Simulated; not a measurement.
# SrH2O2 (model structure) sheet: optical absorption, part 2 of 2

Wanted: the polarisability per area and the absorbance of a SrH2O2 (model structure) sheet. The cell was made here by substitution or stacking, whether or not such a phase is known.

DFT, PBE, plane-wave PAW, default files, scalar-relativistic, independent-particle optical response without local fields.

So far: Set-up; Relaxation.

## 3. Ground state and bands

First the ground state: is it a metal or has it a gap?

This step: DFT, PBE, plane-wave PAW, default files, scalar-relativistic, ground state.

The cell differs from the one that the last finished run ended in (c 32.606 → 19.300 Å).

input.yaml

```yaml
crystal:
  lattice:
    - [3.9111373387, 0.0, 0.0]
    - [-1.9555686693, 3.387144293, 0.0]
    - [0.0, 0.0, 19.3]
  atoms:
    - { symbol: Sr, position: [0.6666666667, 0.3333333333, 0.5] }
    - { symbol: O, position: [0.0, 0.0, 0.5612829212] }
    - { symbol: O, position: [0.3333333333, 0.6666666667, 0.4387170788] }
    - { symbol: H, position: [0.0, 0.0, 0.6114180911] }
    - { symbol: H, position: [0.3333333333, 0.6666666667, 0.3885819089] }
kpoints:
  mp_grid: { grid: [8, 8, 1] }
  band_path:
    path:
      - [0.0, 0.0, 0.0]
      - [0.5, 0.0, 0.0]
      - [0.33333333, 0.33333333, 0.0]
      - [0.0, 0.0, 0.0]
    npoints: 20
scf:
  occupations: { method: fermi_dirac, width: 0.05 }
  n_extra_bands: 9
hamiltonian:
  xc: pbe
  pseudopotentials: { kind: paw }
output:
  forces: true
  stress: true
  populations: true
  write_bands: true
```

Command:

```console
dft run input.yaml --threads 4 --pin off --max-ram 8192MiB --backend cpu --events-out ev --progress --plain --runs-dir out
```

Numbers of over 12 decimals in the logs are rounded to 6 here.

The log of the run:

```text
[...]
Crystal: 5 atoms, lattice volume = 255.678 Å³
Basis set: ecut = 420 eV, 5033 PW (Γ), exchange–correlation on 54×54×270 points (8 copies of the dense FFT grid, shifted against one another)
Bands: 21, of which v1, the nominal top of the filled ones, is band 12 counted from 1 (11 counted from 0)
Symmetry: 12 space group operations
[...]
k-points: 10 of 64
[...]
SCF iter   1: F=—  HF=-4714.987079 eV  |F-HF|=—  |Δ(HF+E_count)|=         —  Δρ=1.68e-3  dr2=5.71e-3  ethr=1.77e-3  ⟨swp⟩=8.8  Hψ=1581  notcnv=0  defer=5
[...]
SCF iter   7: F=-4714.988855 eV  HF=-4714.988855 eV  |F-HF|=9.49e-9  |Δ(HF+E_count)|=   1.28e-7  Δρ=2.00e-6  dr2=9.13e-9  ethr=4.17e-10  ⟨swp⟩=12.6  Hψ=1281  notcnv=0
SCF 1 converged in 7 iterations: F = -4714.988855 eV  dr2 = 9.13e-9
[...]
NSCF: frozen V_eff on 61 k-points
SCF converged after 7 iterations
Free energy (F): -4714.988855 eV
[...]
Internal energy: -4714.988855 eV  (E = F + TS)
E sigma→0 (E₀):  -4714.988855 eV
Fermi energy:    -1.142643 eV
[...]
--- Forces (eV/Å), atoms counted from 1 ---
  atom   1  Sr    -0.00000000    -0.00000000     0.00000000
  atom   2  O      0.00000000     0.00000000    -0.00769404
  atom   3  O     -0.00000000     0.00000000     0.00769404
  atom   4  H      0.00000000     0.00000000     0.00784873
  atom   5  H     -0.00000000     0.00000000    -0.00784873
  max |Σ_I F_I| component: 2.35e-18 eV/Å
--- Stress (GPa, compression-positive) ---
        0.008584      -0.000000       0.000000
       -0.000000       0.008584       0.000000
       -0.000000       0.000000       0.008543
  P = ⅓ Tr σ = 0.0086 GPa (0.086 kbar)
--- Band table (eV; the first three rows and the last of 10) ---
  k-point 0: bands = [... 8 lower, -3.9405, -3.9405, -3.0466, -3.0466, 0.6700, 1.1234, 2.1076, 2.9792, ... 5 higher]
  k-point 1: bands = [... 8 lower, -3.8913, -3.8441, -3.2507, -3.0856, 0.9438, 1.2943, 2.3250, 3.1629, ... 5 higher]
  k-point 2: bands = [... 8 lower, -3.7805, -3.6784, -3.6521, -3.1690, 1.6303, 1.8267, 2.9565, 3.7140, ... 5 higher]
  k-point 9: bands = [... 8 lower, -4.0097, -3.7864, -3.6310, -3.2227, 3.9704, 4.0247, 4.1445, 4.4460, ... 5 higher]
--- Löwdin populations: 5 sites ---
  site symbol       q [e]
     0     Sr      8.2717
     1      O      7.0694
     2      O      7.0694
     3      H      0.6284
     4      H      0.6284
  spilling = 0.013863 (of n_electrons = 24.000000)
```

The job ended after 1.8 s (4 threads of Intel Xeon Platinum 8488C (Sapphire Rapids), shared host; peak memory 0.66 GiB).

This step gave:

```
free energy                  : -4714.9889 eV
Fermi energy                 : -1.143 eV
gap by band count            : 3.717 eV
electrons                    : 24
symmetry operations          : 12
gap on the k-mesh            : 3.717 eV
gap on the path              : 3.717 eV
least direct gap on the path : 3.717 eV
```

There is a gap, 3.72 eV on the path, so no carriers' term is needed. The cell is left with forces up to 0.01 eV/Å after its relaxation.

Electronic bands along the path, in eV, zero at the Fermi level; v1 is the highest filled band, c1 the lowest empty one:

| point | v4 | v3 | v2 | v1 | c1 | c2 | c3 | c4 |
| --- | --- | --- | --- | --- | --- | --- | --- | --- |
| Γ | -2.80 | -2.80 | -1.90 | -1.90 | 1.81 | 2.27 | 3.25 | 4.12 |
| halfway | -2.64 | -2.54 | -2.51 | -2.03 | 2.77 | 2.97 | 4.10 | 4.86 |
| M | -3.06 | -2.52 | -2.32 | -2.10 | 4.64 | 4.83 | 4.88 | 5.14 |
| halfway | -2.96 | -2.62 | -2.30 | -2.15 | 4.91 | 4.99 | 5.09 | 5.32 |
| K | -2.80 | -2.62 | -2.62 | -2.05 | 5.24 | 5.32 | 5.32 | 5.98 |
| halfway | -2.72 | -2.50 | -2.43 | -2.13 | 3.05 | 3.21 | 4.37 | 5.10 |
| Γ | -2.80 | -2.80 | -1.90 | -1.90 | 1.81 | 2.27 | 3.25 | 4.12 |

## 4. Spectrum

The spectrum is a sum over vertical transitions between filled and empty bands at the fixed density, so many empty bands are needed.

This step: DFT, PBE, plane-wave PAW, default files, scalar-relativistic, independent-particle optical response without local fields.

input.yaml, the sections that differ from step 3:

```yaml
kpoints:
  mp_grid: { grid: [8, 8, 1] }
scf:
  occupations: { method: fixed }
output:
  optics:
    e_range: [0, 10]
    de: 0.05
    sigma: 0.1
    nscf_kmesh: { grid: [12, 12, 1] }
    bands: { spectra_wanted_up_to: 10 }
# crystal, hamiltonian: as in step 3
```

The log of the run:

```text
[...]
Crystal: 5 atoms, lattice volume = 255.678 Å³
Basis set: ecut = 420 eV, 5033 PW (Γ)
Bands: 17, of which v1, the nominal top of the filled ones, is band 12 counted from 1 (11 counted from 0)
Symmetry: 12 space group operations
[...]
k-points: 10 of 64
[...]
SCF iter   1: F=—  HF=-4714.987669 eV  |F-HF|=—  |Δ(HF+E_count)|=         —  Δρ=1.67e-3  dr2=5.36e-3  ethr=1.77e-3  ⟨swp⟩=5.2  Hψ=932  notcnv=0  defer=24
[...]
SCF iter  10: F=-4714.989012 eV  HF=-4714.989012 eV  |F-HF|=0.00e0  |Δ(HF+E_count)|=  4.64e-11  Δρ=1.12e-8  dr2=2.51e-13  ethr=1.00e-12  ⟨swp⟩=10.8  Hψ=1180  notcnv=0
SCF 1 converged in 10 iterations: F = -4714.989012 eV  dr2 = 2.51e-13
[...]
output.optics: what the bands over the 37 summed would add to eps1, eps2 and the energy-loss function is held between a lower and an upper bound (11 Lanczos steps). eps1, eps2 and their loss function (loss_summed_bands) are given on every row as the summed bands alone make them. Along an axis, on a row where the two bounds hold the loss function to about 1 % of the greater of itself and 0.5 % of |1/eps|, its cell (loss_completed) is given, with the completed eps1 and eps2 that it is formed of (a cell that is left empty reads nan in the table and null in the record). The two bounds hold it so along every axis on all 201 rows up to 10.000 eV. [rest of the remark cut]
SCF converged after 10 iterations
Free energy (F): -4714.989012 eV
[...]
Internal energy: -4714.989012 eV  (E = F + TS)
E sigma→0 (E₀):  -4714.989012 eV
Fermi energy:    -3.046502 eV
[...]
--- Band table (eV; the first three rows and the last of 10) ---
  k-point 0: bands = [... 8 lower, -3.9404, -3.9404, -3.0465, -3.0465, 0.6705, 1.1244, 2.0687, 2.9605, ... 1 higher]
  k-point 1: bands = [... 8 lower, -3.8912, -3.8440, -3.2506, -3.0855, 0.9443, 1.2953, 2.2856, 3.1447, ... 1 higher]
  k-point 2: bands = [... 8 lower, -3.7804, -3.6783, -3.6520, -3.1689, 1.6308, 1.8277, 2.9165, 3.6981, ... 1 higher]
  k-point 9: bands = [... 8 lower, -4.0096, -3.7863, -3.6309, -3.2226, 3.9709, 4.0258, 4.1451, 4.4467, ... 1 higher]
```

It took 8.1 s on 4 threads; peak memory 1.1 GiB.

Numbers from this step:

| Item | Value |
| --- | --- |
| static polarisability along x | 0.6783 Å |
| onset (0.5 % absorbance, or the direct gap if higher) | 3.717 eV |
| strongest absorbance peak | 7.907 eV |
| peak absorbance | 5.313 % |
| least direct gap on the mesh | 3.717 eV |
| bands summed | 37 |
| spectra valid up to | 13.30 eV |
| program's estimate of the k-sum error in Im epsilon | 0.13 % |
| electrons in the f-sum | 10.95 |

The absorbance of the free sheet, E ∥ x or y has structure finer than the step of the table below, so its rows give means over 0.5 eV, whole bins alone (the curve runs from 0 to 10 eV). Peaks (eV: height): 7.15: 4.47, 7.90: 5.31.

Absorbance of the free sheet, E ∥ x or y against photon energy; means over each step:

photon energy (eV), absorbance of the free sheet, E ∥ x or y (%) and a bar:
```
      3.0       0.00 
      3.5       0.10 #
      4.0       0.90 ######
      4.5       0.71 #####
      5.0       0.85 ######
      5.5       1.14 ########
      6.0       0.97 #######
      6.5       1.53 ###########
      7.0       3.62 ##########################
      7.5       3.75 ###########################
      8.0       4.23 ##############################
      8.5       3.35 ########################
      9.0       2.40 #################
      9.5       3.37 ########################
```

The Im polarisability per area, E ∥ x or y has structure finer than the step of the table below, so its rows give means over 0.5 eV, whole bins alone (the curve runs from 0 to 10 eV). Peaks (eV: height): 3.85: 0.412, 5.20: 0.383, 7.10: 1.04, 7.90: 1.11.

Table of Im polarisability per area, E ∥ x or y by photon energy; means over each step:

| photon energy (eV) | Im polarisability per area, E ∥ x or y (Å) |
| --- | --- |
| 3.0 | 0 |
| 3.5 | 0.0447 |
| 4.0 | 0.359 |
| 4.5 | 0.252 |
| 5.0 | 0.267 |
| 5.5 | 0.330 |
| 6.0 | 0.258 |
| 6.5 | 0.374 |
| 7.0 | 0.842 |
| 7.5 | 0.817 |
| 8.0 | 0.870 |
| 8.5 | 0.641 |
| 9.0 | 0.430 |
| 9.5 | 0.575 |

Table of Re polarisability per area, E ∥ x or y by photon energy:

photon energy (eV), Re polarisability per area, E ∥ x or y (Å) and a bar from the least value:
```
     0.00       0.68 ##############
     0.25       0.68 ##############
     0.50       0.68 ##############
     0.75       0.68 ##############
     1.00       0.69 ##############
     1.25       0.69 ##############
     1.50       0.70 ###############
     1.75       0.71 ###############
     2.00       0.72 ###############
     2.25       0.74 ################
     2.50       0.76 #################
     2.75       0.78 #################
     3.00       0.81 ###################
     3.25       0.86 ####################
     3.50       0.96 ########################
     3.75       1.14 ##############################
     4.00       0.83 ###################
     4.25       0.76 #################
     4.50       0.76 #################
     4.75       0.79 ##################
     5.00       0.90 ######################
     5.25       0.82 ###################
     5.50       0.76 #################
     5.75       0.78 #################
     6.00       0.83 ###################
     6.25       0.93 #######################
     6.50       1.10 ############################
     6.75       1.10 #############################
     7.00       1.14 ##############################
     7.25       0.71 ###############
     7.50       0.59 ###########
     7.75       0.73 ################
     8.00       0.29 
     8.25       0.31 #
     8.50       0.40 ####
     8.75       0.28 
     9.00       0.42 #####
     9.25       0.64 ############
     9.50       0.63 ############
     9.75       0.69 ##############
    10.00       0.59 ###########
```

## 5. Static response with local fields

Perturbation theory gives the static response with local fields and the functional's kernel, and it needs no empty bands.

This step: DFT, PBE, plane-wave PAW, default files, scalar-relativistic, static field response by perturbation theory with local fields.

input.yaml, the sections that differ from step 4:

```yaml
crystal:
  lattice:
    - [3.9111373387, 0.0, 0.0]
    - [-1.9555686693, 3.387144293, 0.0]
    - [0.0, 0.0, 19.3]
  atoms:
    - { symbol: Sr, position: [0.6666666667, 0.3333333333, 0.5] }
    - { symbol: O, position: [0.0, 0.0, 0.5612829212] }
    - { symbol: O, position: [0.3333333333, 0.6666666667, 0.4387170788] }
    - { symbol: H, position: [0.0, 0.0, 0.6114180911] }
    - { symbol: H, position: [0.3333333333, 0.6666666667, 0.3885819089] }
  periodic: [true, true, false]
dielectric: {}
# kpoints, scf, hamiltonian: as in step 4
# output: removed
```

The log of the run:

```text
[...]
Warning: crystal.symmetry: narrowed to the stabiliser of the run's FFT grids — unitary ops 12 → 6. A dielectric: run reduces its k-points by its symmetry operations and, unless it solves one direction alone, fills in the field directions that it does not solve by them, which is exact only for operations that map its FFT grids onto themselves: under any other, a row that it fills in would bear another direction's share of the grids' error, or an atom's Born charges a like atom's. Excluded: 6 operations. The run can therefore solve more perturbations, solve them on more k-points, or both, and cost more. [rest of the remark cut]
[...]
Crystal: 5 atoms, lattice volume = 429.241 Å³
Basis set: ecut = 420 eV, 8473 PW (Γ), exchange–correlation on 54×54×450 points (8 copies of the dense FFT grid, shifted against one another)
Bands: 17, of which v1, the nominal top of the filled ones, is band 12 counted from 1 (11 counted from 0)
Symmetry: 12 space group operations
k-points: 21 of 64 (irreducible under 2 space group operations, time reversal used)
[...]
SCF iter   1: F=—  HF=-4714.989030 eV  |F-HF|=—  |Δ(HF+E_count)|=         —  Δρ=1.21e-3  dr2=4.66e-3  ethr=1.77e-3  ⟨swp⟩=6.2  Hψ=2135  notcnv=0  defer=62
[...]
SCF iter   9: F=-4714.988944 eV  HF=-4714.988944 eV  |F-HF|=1.64e-11  |Δ(HF+E_count)|=  5.73e-11  Δρ=6.46e-8  dr2=3.21e-11  ethr=1.00e-12  ⟨swp⟩=16.8  Hψ=2659  notcnv=0
SCF 1 converged in 9 iterations: F = -4714.988944 eV  dr2 = 3.21e-11
[...]
DFPT response loops at Γ: preconditioner auto → none (the input reference at scf.mixing.eps_inf says where Resta's filter doesn't serve); β = 0.50; Broyden in place of MSR1
SCF converged after 9 iterations
Free energy (F): -4714.988944 eV
[...]
Internal energy: -4714.988944 eV  (E = F + TS)
E sigma→0 (E₀):  -4714.988944 eV
Fermi energy:    -5.003165 eV
[...]
--- Band table (eV; the first three rows and the last of 21) ---
  k-point 0: bands = [... 8 lower, -5.8970, -5.8970, -5.0032, -5.0032, -1.2844 (-1.2844°), -0.8400 (-0.8401°), 0.2013, 0.2703, ... 1 higher]
  k-point 1: bands = [... 8 lower, -5.8477, -5.8006, -5.2072, -5.0420, -1.0101 (-1.0101°), -0.6685 (-0.6685°), 0.4142, 0.4708, ... 1 higher]
  k-point 2: bands = [... 8 lower, -5.7370, -5.6350, -5.6086, -5.1255, -0.3232 (-0.3232°), -0.1345 (-0.1345°), 1.0389, 1.0755, ... 1 higher]
  k-point 20: bands = [... 8 lower, -5.9817, -5.6350, -5.5549, -5.2383, 1.1475 (1.1476°), 1.3193 (1.3193°), 2.2564 (2.2564°), 2.4160, ... 1 higher]
  ° read free of the cell's end (the report's vacuum.weakly_bound_levels)
--- Dielectric response (ions clamped): 2 representative field directions + reference, on 21 of 64 k-points (Σ response iterations 15) ---
  ε∞ (high-frequency dielectric tensor):
        1.248938     0.000000     0.000000
        0.000000     1.248938     0.000000
        0.000000     0.000000     1.098354
  α∞ (the layer's polarisability for a field applied outside it; Å, Gaussian; ε∞ is over the cell's 32.401 Å):
        0.641869     0.000000     0.000000
        0.000000     0.641869     0.000000
        0.000000     0.000000     0.253598
  Born effective charges Z* (e; rows j = field, columns β = displacement):
    site 0:
         2.48023    0.00000    0.00000
         0.00000    2.48023    0.00000
         0.00000    0.00000    0.82967
    site 1:
        -1.52471   -0.00000   -0.00000
        -0.00000   -1.52471   -0.00000
        -0.00000   -0.00000   -0.44172
    site 2:
        -1.52471   -0.00000   -0.00000
        -0.00000   -1.52471   -0.00000
        -0.00000   -0.00000   -0.44172
    site 3:
         0.28459    0.00000    0.00000
        -0.00000    0.28459    0.00000
         0.00000    0.00000    0.02689
    site 4:
         0.28459    0.00000    0.00000
        -0.00000    0.28459    0.00000
         0.00000    0.00000    0.02689
  Z* charge neutrality: 1.610e-5 e pre-enforcement
  k-mesh period / interband length: 31.3 Å / 1.08 Å = 28.92 at k = (0.0000, 0.0000, 0.0000), direct gap 3.719 eV — 14 or more, which is no proof of convergence; an axis of the mesh has one division: compare the results on two meshes, or along an axis of vacuum in a longer cell
```

It took 13 s on 4 threads; peak memory 1.1 GiB; 46 s of CPU time.

Read-outs, printed or worked out from the files:

| Quantity | Value |
| --- | --- |
| static polarisability along x | 0.6419 Å |

Polarisability per area with local fields (Å):

```
0.6419 0.0000 0.0000
0.0000 0.6419 0.0000
0.0000 0.0000 0.2536
```

Diagonal elements. Born, by row:

| atom | Z*xx (e) | Z*yy (e) | Z*zz (e) |
| --- | --- | --- | --- |
| Sr1 | 2.48 | 2.48 | 0.83 |
| O2 | -1.525 | -1.525 | -0.442 |
| O3 | -1.525 | -1.525 | -0.442 |
| H4 | 0.285 | 0.285 | 0.027 |
| H5 | 0.285 | 0.285 | 0.027 |

The principal values of the polarisability per area with local fields are 0.2536, 0.6419 and 0.6419 Å.

## 6. Results

| Item | Value |
| --- | --- |
| gap on the path | 3.72 eV |
| least direct gap on the path | 3.72 eV |
| static polarisability along x | 0.678 Å |
| onset (0.5 % absorbance, or the direct gap if higher) | 3.72 eV |
| strongest absorbance peak | 7.91 eV |
| peak absorbance | 5.31 % |
| static polarisability along x (static response with local fields) | 0.642 Å |

At this level (PBE, independent particles) the SrH2O2 sheet has a static in-plane polarisability of 0.68 Å (0.64 Å with local fields) and absorbs 0.0 % of green light at normal incidence. The gap on the path is direct, 3.72 eV. In the base run the highest peak of the absorbance is 5.3 % of normally incident light, at 7.91 eV (E ∥ x, up to 10 eV). With local fields and the functional's kernel the static response is 0.642 against 0.678 for independent particles (-5 %). In the base spectrum excitons and phonon-assisted transitions are missing, and so are local fields; PBE gaps are as a rule too small, which pulls the onset down and the polarisability up. In the base run ε includes the program's bounded estimate of what the bands above those summed add. In the base run the cell is 19.3 Å high, and the in-plane polarisability is (ε − 1) times that height over 4π; a run in another cell uses its own height.

[Logs are printed without paths, hosts, clocks, repeated set-up lines and the standing remarks that a program may print on its own settings, such as how far it seeks lower states.]

[Hosts, paths, dates, database ids (printed as entryN), source tags and the programs' standing remarks are cut or masked in the printed files.]
